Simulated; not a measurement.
# V_N in GaN (F-43m), charge +3

Wanted: the geometry of V_N at charge +3 in GaN (F-43m), and the states that it brings. We take a cell of 54 host atoms with 1 N taken out.

Method: plane-wave PAW DFT, r2SCAN; relaxation and single points of a defect supercell at fixed charge in a uniform background.

### 1. Starting point

The cell holds 53 atoms: 27 Ga and 26 N. Its edges and angles: a = 9.542 Å, b = 9.542 Å, c = 9.542 Å, α = 60.0°, β = 60.0°, γ = 60.0°. It derives from GaN (space group F-43m). Nearest the centre at fractional (0.417, 0.417, 0.417): Ga28 at 1.95 Å, Ga32 at 1.95 Å, Ga44 at 1.95 Å, Ga27 at 1.95 Å, N45 at 3.18 Å, N33 at 3.18 Å, N29 at 3.18 Å, N16 at 3.18 Å. The cell carries charge +3.

Structure file:

```xyz
53
Lattice="0.0000 6.7473 6.7473 6.7473 0.0000 6.7473 6.7473 6.7473 0.0000" Properties=species:S:1:pos:R:3 pbc="T T T"
Ga    0.0000    0.0000    0.0000
N     1.1245    1.1245    1.1245
Ga    2.2491    2.2491    0.0000
N     3.3736    3.3736    1.1245
Ga    4.4982    4.4982    0.0000
N     5.6227    5.6227    1.1245
Ga    2.2491    0.0000    2.2491
N     3.3736    1.1245    3.3736
Ga    4.4982    2.2491    2.2491
N     5.6227    3.3736    3.3736
Ga    6.7473    4.4982    2.2491
N     7.8718    5.6227    3.3736
Ga    4.4982    0.0000    4.4982
N     5.6227    1.1245    5.6227
Ga    6.7473    2.2491    4.4982
N     7.8718    3.3736    5.6227
Ga    8.9964    4.4982    4.4982
N    10.1209    5.6227    5.6227
Ga    0.0000    2.2491    2.2491
N     1.1245    3.3736    3.3736
Ga    2.2491    4.4982    2.2491
N     3.3736    5.6227    3.3736
Ga    4.4982    6.7473    2.2491
N     5.6227    7.8718    3.3736
Ga    2.2491    2.2491    4.4982
N     3.3736    3.3736    5.6227
Ga    4.4982    4.4982    4.4982
Ga    6.7473    6.7473    4.4982
N     7.8718    7.8718    5.6227
Ga    4.4982    2.2491    6.7473
N     5.6227    3.3736    7.8718
Ga    6.7473    4.4982    6.7473
N     7.8718    5.6227    7.8718
Ga    8.9964    6.7473    6.7473
N    10.1209    7.8718    7.8718
Ga    0.0000    4.4982    4.4982
N     1.1245    5.6227    5.6227
Ga    2.2491    6.7473    4.4982
N     3.3736    7.8718    5.6227
Ga    4.4982    8.9964    4.4982
N     5.6227   10.1209    5.6227
Ga    2.2491    4.4982    6.7473
N     3.3736    5.6227    7.8718
Ga    4.4982    6.7473    6.7473
N     5.6227    7.8718    7.8718
Ga    6.7473    8.9964    6.7473
N     7.8718   10.1209    7.8718
Ga    4.4982    4.4982    8.9964
N     5.6227    5.6227   10.1209
Ga    6.7473    6.7473    8.9964
N     7.8718    7.8718   10.1209
Ga    8.9964    8.9964    8.9964
N    10.1209   10.1209   10.1209
```

Known beforehand: the electronic dielectric constant, 6.00, and the static one, 10.56, computed on the host (DFPT, PBEsol, on the r2SCAN cell), and a cell off the functional's own equilibrium shifts the ionic part.

The cell's shortest repeat is 9.5 Å.

### 2. Geometry, r2SCAN

Random displacements of about 0.05 Å break the site symmetry at the start, so that the relaxation can reach a distorted minimum if there is one. Forces are taken on a 2×2×2 shifted mesh. The cell holds 3 electrons fewer than the neutral one, with a uniform background that keeps it neutral on the whole.

Input file qp3.relax/input.yaml:

```yaml
crystal:
  lattice:
    - [0.0, 6.74729083, 6.74729083]
    - [6.74729083, 0.0, 6.74729083]
    - [6.74729083, 6.74729083, 0.0]
  atoms:
    - { symbol: Ga, position: [0.0, 0.0, 0.0] }
    - { symbol: "N", position: [0.08333333, 0.08333333, 0.08333333] }
    - { symbol: Ga, position: [0.0, 0.0, 0.33333333] }
    - { symbol: "N", position: [0.08333333, 0.08333333, 0.41666667] }
    - { symbol: Ga, position: [0.0, 0.0, 0.66666667] }
    - { symbol: "N", position: [0.08333333, 0.08333333, 0.75] }
    - { symbol: Ga, position: [0.0, 0.33333333, 0.0] }
    - { symbol: "N", position: [0.08333333, 0.41666667, 0.08333333] }
    - { symbol: Ga, position: [0.0, 0.33333333, 0.33333333] }
    - { symbol: "N", position: [0.08333333, 0.41666667, 0.41666667] }
    - { symbol: Ga, position: [0.0, 0.33333333, 0.66666667] }
    - { symbol: "N", position: [0.08333333, 0.41666667, 0.75] }
    - { symbol: Ga, position: [0.0, 0.66666667, 0.0] }
    - { symbol: "N", position: [0.08333333, 0.75, 0.08333333] }
    - { symbol: Ga, position: [0.0, 0.66666667, 0.33333333] }
    - { symbol: "N", position: [0.08333333, 0.75, 0.41666667] }
    - { symbol: Ga, position: [0.0, 0.66666667, 0.66666667] }
    - { symbol: "N", position: [0.08333333, 0.75, 0.75] }
    - { symbol: Ga, position: [0.33333333, 0.0, 0.0] }
    - { symbol: "N", position: [0.41666667, 0.08333333, 0.08333333] }
    - { symbol: Ga, position: [0.33333333, 0.0, 0.33333333] }
    - { symbol: "N", position: [0.41666667, 0.08333333, 0.41666667] }
    - { symbol: Ga, position: [0.33333333, 0.0, 0.66666667] }
    - { symbol: "N", position: [0.41666667, 0.08333333, 0.75] }
    - { symbol: Ga, position: [0.33333333, 0.33333333, 0.0] }
    - { symbol: "N", position: [0.41666667, 0.41666667, 0.08333333] }
    - { symbol: Ga, position: [0.33333333, 0.33333333, 0.33333333] }
    - { symbol: Ga, position: [0.33333333, 0.33333333, 0.66666667] }
    - { symbol: "N", position: [0.41666667, 0.41666667, 0.75] }
    - { symbol: Ga, position: [0.33333333, 0.66666667, 0.0] }
    - { symbol: "N", position: [0.41666667, 0.75, 0.08333333] }
    - { symbol: Ga, position: [0.33333333, 0.66666667, 0.33333333] }
    - { symbol: "N", position: [0.41666667, 0.75, 0.41666667] }
    - { symbol: Ga, position: [0.33333333, 0.66666667, 0.66666667] }
    - { symbol: "N", position: [0.41666667, 0.75, 0.75] }
    - { symbol: Ga, position: [0.66666667, 0.0, 0.0] }
    - { symbol: "N", position: [0.75, 0.08333333, 0.08333333] }
    - { symbol: Ga, position: [0.66666667, 0.0, 0.33333333] }
    - { symbol: "N", position: [0.75, 0.08333333, 0.41666667] }
    - { symbol: Ga, position: [0.66666667, 0.0, 0.66666667] }
    - { symbol: "N", position: [0.75, 0.08333333, 0.75] }
    - { symbol: Ga, position: [0.66666667, 0.33333333, 0.0] }
    - { symbol: "N", position: [0.75, 0.41666667, 0.08333333] }
    - { symbol: Ga, position: [0.66666667, 0.33333333, 0.33333333] }
    - { symbol: "N", position: [0.75, 0.41666667, 0.41666667] }
    - { symbol: Ga, position: [0.66666667, 0.33333333, 0.66666667] }
    - { symbol: "N", position: [0.75, 0.41666667, 0.75] }
    - { symbol: Ga, position: [0.66666667, 0.66666667, 0.0] }
    - { symbol: "N", position: [0.75, 0.75, 0.08333333] }
    - { symbol: Ga, position: [0.66666667, 0.66666667, 0.33333333] }
    - { symbol: "N", position: [0.75, 0.75, 0.41666667] }
    - { symbol: Ga, position: [0.66666667, 0.66666667, 0.66666667] }
    - { symbol: "N", position: [0.75, 0.75, 0.75] }
  host:
    repeats: [3, 3, 3]
    atoms:
      - { symbol: Ga, position: [0.0, 0.0, 0.0] }
      - { symbol: "N", position: [0.25, 0.25, 0.25] }
total_charge: 3
basis:
  ecutwfc: 500
  xc_grid: 2
hamiltonian:
  xc: r2scan
  pseudopotentials: { kind: paw, paw: { folder: soft_1 } }
kpoints:
  mp_grid: { grid: [2, 2, 2], shift: [0.5, 0.5, 0.5] }
scf:
  occupations: { method: fixed }
  max_iter: 60
output:
  forces: true
  charged_corrections:
    epsilon: 6.0
    static_epsilon: 10.56
    defect_position: [0.416667, 0.416667, 0.416667]
relax:
  f_tol: 0.02
  max_steps: 80
  random_displacement: { amplitude: 0.05, seed: 1001 }
checkpoint:
  write: "../qp3.relax.run"
  compress: false
  write_wavefunctions: true
  write_every: 100000
```

Launch:

```sh
$ dft run input.yaml --threads 4 --pin off --max-ram 15073MiB --backend cpu --events-out ev --progress --plain --runs-dir out
```

Numbers of over 12 decimals in the logs are rounded to 6 here.

The log of the run:

```text
[... repeated set-up lines and file paths are left out, and long positions are rounded to six places ...]
Engine: dft, x86_64-unknown-linux-gnu
Pseudopotentials: kind: paw
Pseudopotential: Ga, paw, valence charge 13, recommended cutoff 500 eV (meta_gga), soft_1/Ga.paw
Pseudopotential: N, paw, valence charge 5, recommended cutoff 500 eV (meta_gga), soft_1/N.paw
Functional definition: r2SCAN
  parameter k0 = 0.174
  parameter k1 = 0.065
  parameter a1 = 4.9479
  exchange = r2scan_x(k0 = k0, k1 = k1, a1 = a1)
  correlation = r2scan_c
Crystal: 53 atoms, lattice volume = 614.353 Å³
Basis set: ecut = 500 eV, 15593 PW (Γ), exchange–correlation on 144×144×144 points (8 copies of the dense FFT grid, shifted against one another)
Bands: 292, of which v1, the nominal top of the filled ones, is band 239 counted from 1 (238 counted from 0)
Symmetry: 1 space group operations
k-points: 4 of 8 (time reversal used)
Non-local potential: Ga, projectors of the file, l = 0: 2, l = 1: 2, l = 2: 3, l = 3: 1
Non-local potential: N, projectors of the file, l = 0: 2, l = 1: 2, l = 2: 1
PAW form: soft (Blöchl's): semilocal exchange-correlation on the pseudo side does not see the compensation charge
PAW frozen core: Ga, regenerated for the run's functional (the file was generated under x = pbe(κ = 0.804, μ = 0.219515), c = pbe(β = 0.066725))
PAW frozen core: N, regenerated for the run's functional (the file was generated under x = pbe(κ = 0.804, μ = 0.219515), c = pbe(β = 0.066725))
PAW one-centre angular grid: Ga, 590 points (default); XC on 160 Gauss nodes
PAW one-centre angular grid: N, 302 points (default); XC on 160 Gauss nodes
Initial density: superposition of atomic densities (chi_scale 0.1, normalization cell, long waves kept (reshape's long-wave potential 0.20 eV rms))
Initial wavefunctions: pseudopotential atomic-orbital guess
Functional: x = r2scan, c = r2scan; τ floored in thin density (d = 2e-4 eV/Å³)
SCF iter   1: F=—  HF=-112422.095622 eV  |F-HF|=—  |Δ(HF+E_count)|=         —  Δρ=1.33e-1  dr2=8.26e1  dr2_τ=7.19e0  ethr=3.10e-3  ⟨swp⟩=4.0  Hψ=3059  notcnv=0  defer=191
preconditioner: auto → Resta (q_TF=auto, 2.617 Å⁻¹)  ε∞=4.3  [insulator: Δε(μ)=0.528 eV  Ē_g=18.142 eV  n_scr=168 (ndim 8)  ℏωp=32.8 eV  f_vac=0.000  ε∞_Penn≈4.3]
SCF iter   2: F=—  HF=-112402.344737 eV  |F-HF|=—  |Δ(HF+E_count)|=    1.98e1  Δρ=5.60e-2  dr2=1.14e1  dr2_τ=1.28e0  ethr=3.10e-3  ⟨swp⟩=3.0  Hψ=2253  notcnv=0  defer=204
SCF iter   3: F=—  HF=-112402.547253 eV  |F-HF|=—  |Δ(HF+E_count)|=   2.03e-1  Δρ=2.52e-2  dr2=4.36e0  dr2_τ=2.49e-1  ethr=2.39e-3  ⟨swp⟩=2.0  Hψ=1261  notcnv=0  defer=198
SCF iter   4: F=—  HF=-112402.091215 eV  |F-HF|=—  |Δ(HF+E_count)|=   4.56e-1  Δρ=1.12e-2  dr2=1.49e0  dr2_τ=1.12e-1  ethr=9.12e-4  ⟨swp⟩=2.8  Hψ=1940  notcnv=0  defer=204
SCF iter   5: F=—  HF=-112401.991967 eV  |F-HF|=—  |Δ(HF+E_count)|=   9.92e-2  Δρ=5.58e-3  dr2=2.92e-1  dr2_τ=8.02e-3  ethr=3.13e-4  ⟨swp⟩=2.0  Hψ=1256  notcnv=0  defer=204
SCF iter   6: F=—  HF=-112402.068928 eV  |F-HF|=—  |Δ(HF+E_count)|=   7.70e-2  Δρ=6.18e-3  dr2=5.92e-1  dr2_τ=1.17e-2  ethr=6.10e-5  ⟨swp⟩=3.2  Hψ=1588  notcnv=0  defer=204
SCF iter   7: F=—  HF=-112402.047595 eV  |F-HF|=—  |Δ(HF+E_count)|=   2.13e-2  Δρ=5.41e-3  dr2=4.40e-1  dr2_τ=2.57e-3  ethr=6.10e-5  ⟨swp⟩=2.0  Hψ=981  notcnv=0  defer=204
SCF iter   8: F=—  HF=-112402.028614 eV  |F-HF|=—  |Δ(HF+E_count)|=   1.90e-2  Δρ=3.88e-3  dr2=2.43e-1  dr2_τ=1.51e-3  ethr=6.10e-5  ⟨swp⟩=2.0  Hψ=978  notcnv=0  defer=204
SCF iter   9: F=—  HF=-112402.024827 eV  |F-HF|=—  |Δ(HF+E_count)|=   3.79e-3  Δρ=2.84e-3  dr2=1.46e-1  dr2_τ=2.17e-3  ethr=5.09e-5  ⟨swp⟩=2.0  Hψ=980  notcnv=0  defer=204
SCF iter  10: F=—  HF=-112402.020404 eV  |F-HF|=—  |Δ(HF+E_count)|=   4.42e-3  Δρ=2.25e-3  dr2=8.21e-2  dr2_τ=2.39e-4  ethr=3.05e-5  ⟨swp⟩=1.8  Hψ=976  notcnv=0  defer=203
SCF iter  11: F=—  HF=-112402.018748 eV  |F-HF|=—  |Δ(HF+E_count)|=   1.66e-3  Δρ=9.25e-4  dr2=3.85e-3  dr2_τ=1.31e-4  ethr=1.72e-5  ⟨swp⟩=1.0  Hψ=973  notcnv=0  defer=195
SCF iter  12: F=—  HF=-112402.018492 eV  |F-HF|=—  |Δ(HF+E_count)|=   2.56e-4  Δρ=5.94e-4  dr2=3.77e-3  dr2_τ=6.34e-5  ethr=8.05e-7  ⟨swp⟩=1.0  Hψ=1168  notcnv=0  defer=195
SCF iter  13: F=—  HF=-112402.018649 eV  |F-HF|=—  |Δ(HF+E_count)|=   1.57e-4  Δρ=9.40e-4  dr2=6.78e-3  dr2_τ=1.88e-4  ethr=7.90e-7  ⟨swp⟩=2.0  Hψ=1175  notcnv=0  defer=200
SCF iter  14: F=—  HF=-112402.018474 eV  |F-HF|=—  |Δ(HF+E_count)|=   1.75e-4  Δρ=6.29e-4  dr2=1.84e-3  dr2_τ=9.95e-5  ethr=7.90e-7  ⟨swp⟩=1.2  Hψ=978  notcnv=0  defer=196
SCF iter  15: F=—  HF=-112402.018429 eV  |F-HF|=—  |Δ(HF+E_count)|=   4.48e-5  Δρ=5.73e-4  dr2=2.52e-3  dr2_τ=2.55e-5  ethr=3.84e-7  ⟨swp⟩=1.0  Hψ=973  notcnv=0  defer=195
SCF iter  16: F=—  HF=-112402.018381 eV  |F-HF|=—  |Δ(HF+E_count)|=   4.81e-5  Δρ=2.21e-4  dr2=7.51e-4  dr2_τ=1.79e-5  ethr=3.84e-7  ⟨swp⟩=1.0  Hψ=973  notcnv=0  defer=195
SCF iter  17: F=—  HF=-112402.018373 eV  |F-HF|=—  |Δ(HF+E_count)|=   7.52e-6  Δρ=5.24e-5  dr2=3.20e-5  dr2_τ=6.84e-7  ethr=1.57e-7  ⟨swp⟩=1.0  Hψ=973  notcnv=0  defer=195
SCF iter  18: F=—  HF=-112402.018374 eV  |F-HF|=—  |Δ(HF+E_count)|=   7.91e-7  Δρ=5.50e-5  dr2=4.63e-5  dr2_τ=2.74e-7  ethr=6.69e-9  ⟨swp⟩=1.0  Hψ=973  notcnv=0  defer=195
SCF iter  19: F=-112402.018370 eV  HF=-112402.018374 eV  |F-HF|=3.98e-6  |Δ(HF+E_count)|=   3.61e-7  Δρ=1.88e-5  dr2=4.95e-6  dr2_τ=3.19e-8  ethr=2.09e-9  ⟨swp⟩=1.2  Hψ=2158  notcnv=0
SCF 1 converged in 19 iterations: F = -112402.018370 eV  dr2 = 4.95e-6
  greatest PAW one-centre occupation: 0.994 electrons in one spin orbital (limit 2), on the Ga atom at site 27 (counted from 0), in its partial waves of l = 2
relax step   1: F+E_penalty+E_count = -112402.01836984 eV  Δ(F+E_penalty+E_count) = +0.000e0 eV  max|allowed force component| = 1.782e0 eV/Å  Δτ_max = 0.0000 Å  (19 SCF iters, dr2 threshold 1.00e-5 eV, accepted)
[... the SCF cycles and remarks between the steps are left out from here to the last step ...]
relax step   2: F+E_penalty+E_count = -112403.47288923 eV  Δ(F+E_penalty+E_count) = -1.455e0 eV  max|allowed force component| = 1.270e0 eV/Å  Δτ_max = 0.1430 Å  (7 SCF iters, dr2 threshold 1.00e-4 eV, accepted)
relax step   3: F+E_penalty+E_count = -112404.54970798 eV  Δ(F+E_penalty+E_count) = -1.077e0 eV  max|allowed force component| = 4.652e-1 eV/Å  Δτ_max = 0.1950 Å  (7 SCF iters, dr2 threshold 1.00e-4 eV, accepted)
relax step   4: F+E_penalty+E_count = -112404.63062796 eV  Δ(F+E_penalty+E_count) = -8.092e-2 eV  max|allowed force component| = 2.074e-1 eV/Å  Δτ_max = 0.0849 Å  (6 SCF iters, dr2 threshold 2.90e-5 eV, accepted)
relax step   5: F+E_penalty+E_count = -112404.65320932 eV  Δ(F+E_penalty+E_count) = -2.258e-2 eV  max|allowed force component| = 4.725e-2 eV/Å  Δτ_max = 0.0256 Å  (6 SCF iters, dr2 threshold 5.77e-6 eV, accepted)
SCF iter   1: F=—  HF=-112404.653656 eV  |F-HF|=—  |Δ(HF+E_count)|=         —  Δρ=5.50e-4  dr2=6.89e-4  dr2_τ=4.42e-4  ethr=2.04e-6  ⟨swp⟩=4.0  Hψ=2648  notcnv=0  defer=204
SCF iter   2: F=—  HF=-112404.653984 eV  |F-HF|=—  |Δ(HF+E_count)|=   3.27e-4  Δρ=2.73e-4  dr2=1.44e-4  dr2_τ=2.15e-6  ethr=1.44e-7  ⟨swp⟩=2.8  Hψ=2409  notcnv=0  defer=189
SCF iter   3: F=—  HF=-112404.653975 eV  |F-HF|=—  |Δ(HF+E_count)|=   8.51e-6  Δρ=3.91e-5  dr2=1.39e-5  dr2_τ=1.19e-6  ethr=3.02e-8  ⟨swp⟩=2.0  Hψ=1886  notcnv=0  defer=183
SCF iter   4: F=—  HF=-112404.653937 eV  |F-HF|=—  |Δ(HF+E_count)|=   3.83e-5  Δρ=1.80e-5  dr2=2.59e-6  dr2_τ=2.24e-7  ethr=2.91e-9  ⟨swp⟩=2.0  Hψ=1893  notcnv=0  defer=183
SCF iter   5: F=—  HF=-112404.653937 eV  |F-HF|=—  |Δ(HF+E_count)|=   2.13e-7  Δρ=9.20e-6  dr2=7.69e-7  dr2_τ=1.28e-8  ethr=5.42e-10  ⟨swp⟩=2.0  Hψ=1884  notcnv=0  defer=183
SCF iter   6: F=—  HF=-112404.653937 eV  |F-HF|=—  |Δ(HF+E_count)|=   3.42e-8  Δρ=4.70e-6  dr2=1.32e-7  dr2_τ=6.73e-9  ethr=1.61e-10  ⟨swp⟩=2.0  Hψ=1921  notcnv=0  defer=183
SCF iter   7: F=-112404.653937 eV  HF=-112404.653937 eV  |F-HF|=8.32e-9  |Δ(HF+E_count)|=   3.78e-8  Δρ=2.16e-6  dr2=3.13e-8  dr2_τ=1.40e-9  ethr=2.09e-11  ⟨swp⟩=4.0  Hψ=3521  notcnv=0
SCF 6 converged in 7 iterations: F = -112404.653937 eV  dr2 = 3.13e-8
relax step   6: F+E_penalty+E_count = -112404.65393705 eV  Δ(F+E_penalty+E_count) = -7.277e-4 eV  max|allowed force component| = 3.215e-3 eV/Å  Δτ_max = 0.0027 Å  (7 SCF iters, accepted)
NSCF: frozen V_eff on 4 k-points
the band table was solved once a step of the walk had ended and its energy, with any forces and stress, was formed, with the checks that follow a solve (4486 applications of the Hamiltonian). They found nothing against the state; [...]
iter 1 solved again at ethr=6.55e-12 eV; its pass at ethr=3.10e-3 eV (dr2=3.13e-8 eV) is discarded
SCF iter   1: F=—  HF=-112404.653937 eV  |F-HF|=—  |Δ(HF+E_count)|=         —  Δρ=2.16e-6  dr2=3.13e-8  dr2_τ=1.40e-9  ethr=6.55e-12  ⟨swp⟩=1.0  Hψ=3244  notcnv=0
SCF iter   2: F=-112404.653937 eV  HF=-112404.653937 eV  |F-HF|=3.64e-10  |Δ(HF+E_count)|=  2.91e-11  Δρ=1.11e-6  dr2=8.09e-9  dr2_τ=3.48e-10  ethr=6.54e-12  ⟨swp⟩=3.0  Hψ=2758  notcnv=0
SCF 7 converged in 2 iterations: F = -112404.653937 eV  dr2 = 8.09e-9
NSCF: frozen V_eff on 4 k-points
the band table was solved once a step of the walk had ended and its energy, with any forces and stress, was formed, with the checks that follow a solve (3505 applications of the Hamiltonian). They found nothing against the state; [...]
SCF converged after 2 iterations
Free energy (F): -112404.653937 eV
Harris-Foulkes:  -112404.653937 eV  (|F-HF|=3.64e-10)
Internal energy: -112404.653937 eV  (E = F + TS)
E sigma→0 (E₀):  -112404.653937 eV
Fermi energy:    9.206358 eV
--- Per-component energies (eV) ---
  E_band       = -504.153264
  E_kinetic    = 6325.938408
  E_local      = -39407.540611  (includes V_loc(G=0)·N_el)
  E_nonlocal   = -1475.535947
  E_hartree    = 24837.441365
  E_xc         = -3040.910223
  E_vxc        = -3657.323598  (∫ρ·V_xc dr)
  E_paw        = -57674.940655  (= ΣΔE_a)
  E_vpaw       = -12163.969794  (= ΣTr[D̂ρ^β])
  E_aug_tail   = 0.000550  (compensation charges beyond the density's cutoff)
  E_vtau       = 199.396360  (kinetic-family band-sum trace: ∫τ·v_τ [+ j·A + Jᵃ·Aᵃ] dr)
  E_ewald      = -41950.705375
  E_core_change = -18.401449  (= ΣΔE_core)
  E_smearing   = -0.000000  (= −TS)
  E_closure    = -0.000000  (closes the sum)
  E_deformation_potential = 53.725573  (in the stress; not in F)
  Σ components = -112404.653937   (vs F -112404.653937, Δ=0.00e0)
--- Forces (eV/Å), atoms counted from 1 ---
  atom   1  Ga     0.00121958     0.00111815     0.00268906
  atom   2  N     -0.00050667    -0.00003896    -0.00063028
  [... 9 atoms left out ...]
  atom  12  N     -0.00103829    -0.00127547     0.00243755
  [... 3 atoms left out ...]
  atom  16  N     -0.00171377     0.00231389    -0.00105184
  [... 10 atoms left out ...]
  atom  27  Ga     0.00008628     0.00000581    -0.00106673
  atom  28  Ga    -0.00209527    -0.00212180    -0.00049080
  atom  29  N     -0.00148217    -0.00089689     0.00207401
  [... 2 atoms left out ...]
  atom  32  Ga     0.00035182    -0.00119436    -0.00157309
  atom  33  N     -0.00190041     0.00140387    -0.00120331
  [... 5 atoms left out ...]
  atom  39  N      0.00168828    -0.00103033    -0.00178243
  [... 4 atoms left out ...]
  atom  44  Ga     0.00024671    -0.00159819    -0.00317479
  atom  45  N      0.00249133    -0.00143705    -0.00090531
  [... 8 atoms left out ...]
  max |Σ_I F_I| component: 2.10e-3 eV/Å
--- Charged-cell corrections in eV (Makov–Payne, q = +3.000 e, ε = 10.560) ---
  F (periodic)     = -112404.653937  (uncorrected; the corrections below are reported, never added to it)
  E_corr1          = +2.084814  (monopole, q²α_M/2εL)
  F Makov-Payne    = -112402.569123  (F + E_corr1; no measured alignment; for a localised charge, not one spread in a band: unchecked)
  no potential alignment in this run, which stands beside a crystal: run the host's input off dft write-host-input, and read the two finished runs by dft place-levels (neither reads a slab, a wire or a sheet, whose cell leaves a vacuum)
--- Band table (eV) ---
  k-point 0: bands = ["-7.5023", "-7.1073", "-6.9984", "-6.9983", [... 284 left out ...] "18.5527", "18.5528", "18.7195", "18.8910"]
  k-point 1: bands = ["-7.3453", "-7.2056", "-7.0949", "-7.0496", [... 284 left out ...] "18.3718", "18.4788", "18.5114", "19.0036"]
  [... further k-points left out ...]
--- Relaxed structure (6 steps of the walk, 6 accepted, 0 SCFs on fresh bases) ---
  F+E_penalty+E_count = -112404.65393705 eV   max|allowed force component| = 3.215e-3 eV/Å
  atoms:
    - { symbol: Ga, position: [-0.000822, -0.000717, -0.000386] }
    - { symbol: N, position: [0.083042, 0.083150, 0.083473] }
    [... 9 atoms left out ...]
    - { symbol: N, position: [0.082053, 0.418072, 0.748198] }
    [... 3 atoms left out ...]
    - { symbol: N, position: [0.082067, 0.747878, 0.418384] }
    [... 10 atoms left out ...]
    - { symbol: Ga, position: [0.317771, 0.317900, 0.318197] }
    - { symbol: Ga, position: [0.317756, 0.317888, 0.712893] }
    - { symbol: N, position: [0.417978, 0.418097, 0.748203] }
    [... 2 atoms left out ...]
    - { symbol: Ga, position: [0.317783, 0.712544, 0.318188] }
    - { symbol: N, position: [0.417976, 0.747887, 0.418408] }
    [... 5 atoms left out ...]
    - { symbol: N, position: [0.747760, 0.082190, 0.418381] }
    [... 4 atoms left out ...]
    - { symbol: Ga, position: [0.712466, 0.317894, 0.318177] }
    - { symbol: N, position: [0.747768, 0.418097, 0.418410] }
    [... 8 atoms left out ...]
```

The job ended after 4.4 min (4 threads of Intel Xeon 6975P-C (Granite Rapids), shared host; peak memory 5.1 GiB; 15 min of CPU time).

Relaxation path:

```csv
step,energy less that of the first step (eV),largest force component (eV/Å)
1,0.0000,1.7821
2,-1.4545,1.2701
3,-2.5313,0.4652
4,-2.6123,0.2074
5,-2.6348,0.0472
6,-2.6356,0.0032
```

The atoms that moved most (Å, from the sites as typed, ahead of the random displacement, the mean shift of all atoms taken out):

```csv
atom,dx,dy,dz,length
Ga44,-0.207,0.207,0.207,0.359
Ga28,0.207,0.207,-0.207,0.359
Ga32,0.207,-0.207,0.207,0.358
Ga27,-0.207,-0.207,-0.207,0.358
Ga48,0.003,0.003,0.032,0.032
Ga42,-0.032,0.003,-0.003,0.032
Ga46,-0.003,0.032,-0.003,0.032
Ga11,-0.003,0.003,-0.032,0.032
```

The largest force component ends at 0.0032 eV/Å, within the tolerance of 0.02 eV/Å. The energy fell by 2.64 eV, counted from the randomly displaced start.

Neighbours of the ideal centre at the end:

| atom | distance (Å) |
| --- | --- |
| Ga44 | 2.305 |
| Ga32 | 2.305 |
| Ga27 | 2.307 |
| Ga28 | 2.308 |
| N43 | 3.174 |
| N45 | 3.175 |
| N31 | 3.175 |
| N33 | 3.175 |
| N39 | 3.176 |
| N26 | 3.176 |
| N29 | 3.177 |
| N16 | 3.177 |
| N22 | 3.177 |
| N24 | 3.178 |
| N10 | 3.178 |
| N12 | 3.178 |

(Part 1 of 2 ends here.)

[Logs are printed without paths, hosts, clocks, repeated set-up lines and the standing remarks that a program may print on its own settings, such as how far it seeks lower states.]

[Hosts, paths, dates, database ids (printed as entryN), source tags and the programs' standing remarks are cut or masked in the printed files.]

[A defect's name tells the site on which it was built; relaxed atoms can leave that site.]

[For some hosts the program warned that the k-mesh of the response run may be too coarse for force constants and the static dielectric constant; such warnings are not shown here.]
